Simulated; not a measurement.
# Which site? a vacancy of Ge in amorphous Si0.7Ge0.3 (77 atoms): runs compared

At which site of amorphous Si0.7Ge0.3 (77 atoms) does a vacancy of Ge cost least, and what about the site decides it?

Computed with an electronic-structure code: Kohn-Sham DFT, PBE, PAW (set soft_2), plane waves.

### 1. The cell as built

The cell holds 77 atoms: 54 Si and 23 Ge. Cell: a = 11.826 Å, b = 11.826 Å, c = 11.826 Å, α = 90.0°, β = 90.0°, γ = 90.0°. 77 atoms (54 Si, 23 Ge) placed at random at 3.2 g/cm³, melted at 3500 K for 10 ps at fixed volume with the Tersoff potential (Tersoff, Phys. Rev. B 39, 5566 (1989)). Quenched from 3500 K to 500 K at 20 K/ps and fixed volume, annealed at 1200 K for 50 ps, held 5 ps, then minimised at fixed cell.

What the set-up can't give: The quench rate of 20 K/ps is orders of magnitude faster than experiment, which tends to freeze in extra defects. The starting topology of bonds comes from the classical model, and needn't be the one that DFT or experiment would give. Only the Γ point is sampled, in a cell whose shortest periodic width is 12 Å.

### 2. The reference run

The reference is a single point at the end of the relaxation.

Every defect cell starts from the geometry of this run and is relaxed in the fixed cell.

Its input, with most atom lines left out:

```yaml
crystal:
  lattice:
    - [11.8258, 0.0, 0.0]
    - [0.0, 11.8258, 0.0]
    - [0.0, 0.0, 11.8258]
  atoms:
    - { symbol: Si, position: [0.03821, 0.45298, 0.71086] }
    - { symbol: Si, position: [0.85195, 0.86649, 0.92146] }
    - { symbol: Si, position: [0.66441, 0.3545, 0.07474] }
    - { symbol: Si, position: [0.55544, 0.19656, 0.639] }
    - { symbol: Si, position: [0.70435, 0.73336, 0.89969] }
    - { symbol: Si, position: [0.76149, 0.5167, 0.14492] }
    - { symbol: Si, position: [0.96348, 0.04239, 0.60939] }
    [... atom lines 8 to 77 left out ...]
kpoints:
  mp_grid: { grid: [1, 1, 1] }
hamiltonian:
  xc: pbe
scf:
  occupations: { method: gaussian, width: 0.05 }
output:
  forces: true
  stress: true
  populations: intrinsic
  dos:
    method: { smearing: { sigma: 0.08 } }
    de: 0.1
    projected: { site_lists: { Ge: [Ge], Si: [Si] } }
  eigenvalues: true
  write_density: true
  write_potential: true
  volumetric_format: npy
  elf: true
```

| Quantity | Value |
| --- | --- |
| free energy per atom | -1728.5428 eV/atom |
| r.m.s. force component | 0.0095 eV/Å |
| pressure | 0.2615 GPa |

Filled and empty levels are parted by 0.248 eV (at Γ alone); a semilocal functional tends to put such gaps too low. In a disordered cell it changes from sample to sample, and tail or defect levels can set it.

### 3. The runs

Each row is one run, on 4 threads of Arm Neoverse V1, shared host. The free energy is the program's total, comparable only between runs with the same functional, potentials and atoms.

```
                                 run  atoms    outcome  ionic steps, all passes  free energy (eV)     time  host memory (GiB)
           Single point at the start     77  converged                        -       -133095.097     17 s                1.9
                          Relaxation     77  converged                       15       -133097.795  2.7 min                1.9
Single point at the relaxed geometry     77  converged                        -       -133097.795     27 s                1.9
            Vacancy of Ge, site Ge67     76  converged                       12       -128802.636  3.4 min                2.0
            Vacancy of Ge, site Ge65     76  converged                       26       -128803.261  6.8 min                2.0
            Vacancy of Ge, site Ge72     76  converged                       31       -128803.353  8.5 min                2.0
            Vacancy of Ge, site Ge69     76  converged                       11       -128802.411  3.1 min                1.9
            Vacancy of Ge, site Ge61     76  converged                       34       -128804.004  9.5 min                2.0
            Vacancy of Ge, site Ge77     76  converged                       16       -128803.773  4.2 min                1.9
```

The surroundings of site Ge61, the cheapest one, after relaxation: 15 atoms, nearest first, with positions taken from that point. Atoms keep their numbers of the cell before the removal, where the removed atom was number 61.

```
atom      x      y      z  distance (Å)  bonds
Ge69   0.08  -0.56   0.35          0.66      3
Ge73  -1.40   0.47  -1.71          2.26      4
Si15   1.91   1.08   0.66          2.30      4
Ge75  -1.35   0.59   2.12          2.58      4
Si16   0.89   3.24   0.56          3.41      4
Si30  -3.34  -0.42   1.14          3.56      4
Si19  -0.56  -0.99  -3.47          3.65      4
Ge57   0.78  -2.18   2.85          3.67      3
Si46   1.75  -1.26  -3.06          3.75      4
 Si5   2.59  -2.50  -1.14          3.77      5
Si44   3.59   0.87  -1.02          3.83      4
Si32   0.14  -3.70  -1.03          3.84      4
Si52  -0.86   2.98   2.31          3.87      4
Si18  -3.71  -0.01  -1.14          3.88      4
Si37   2.74  -2.58   1.30          3.98      4
```

The column of bonds counts only the pairs Si-Si within 2.93 Å, Si-Ge within 2.83 Å, Ge-Ge within 2.88 Å; other neighbours, such as metal atoms beside each other in a compound, aren't counted, and periodic images can show an atom twice.

### 4. The sites compared

All these cells hold the same atoms, so their energies can be compared with no chemical potential.

```
site  neighbours  mean distance (Å)  atoms within 6 Å  energy over the best site (eV)  before relaxation (eV)  gain on relaxing (eV)
Ge61       SiGe3               2.49                40                            0.00                    1.54                   3.74
Ge77       Si3Ge               2.47                39                            0.23                    0.83                   2.81
Ge72       Si3Ge               2.44                45                            0.65                    1.73                   3.28
Ge65      Si3Ge2               2.58                42                            0.74                    1.62                   3.08
Ge67       Si2Ge               2.55                43                            1.37                    0.00                   0.84
Ge69       Si3Ge               2.40                42                            1.59                    1.74                   2.35
```

Neighbours are those of the relaxed host within 2.88 Å (Si-Ge), 2.77 Å (Ge-Ge); other pairs aren't counted.

### 5. Outcome

The cheapest site is Ge61 (4 neighbours, SiGe3); the dearest, Ge69 (4 neighbours, Si3Ge), costs 1.6 eV more. By coordination the energies over the best site are 1.37 eV with 3 neighbours, 0.00 to 1.59 eV with 4 neighbours and 0.74 eV with 5 neighbours. The chemistry differs between sites, which can decide the order more than coordination does: at Ge61 Ge moved to within 0.7 Å of the empty place; at Ge72 Ge moved to within 0.7 Å of the empty place. At Ge61 (largest move 2.2 Å) and Ge72 (largest move 2.0 Å) other atoms changed place, so the end state is more than the plain defect. Relaxation changes the order: the best site before relaxing was Ge67.

**Limits.** Defects are neutral and interact with their images. The defect cells ran without spin polarisation, so cut bonds can't carry moments. In a disordered cell the relaxation can also rearrange atoms far from the site. Only 6 of the 23 Ge sites were tried; unless symmetry makes the others alike to these, a cheaper one may exist.

The DFT runs together took 39 min of wall time.

[Logs are printed without paths, hosts, clocks, repeated set-up lines and the standing remarks that a program may print on its own settings, such as how far it seeks lower states.]

[Hosts, paths, dates, database ids (printed as entryN), source tags and the programs' standing remarks are cut or masked in the printed files.]
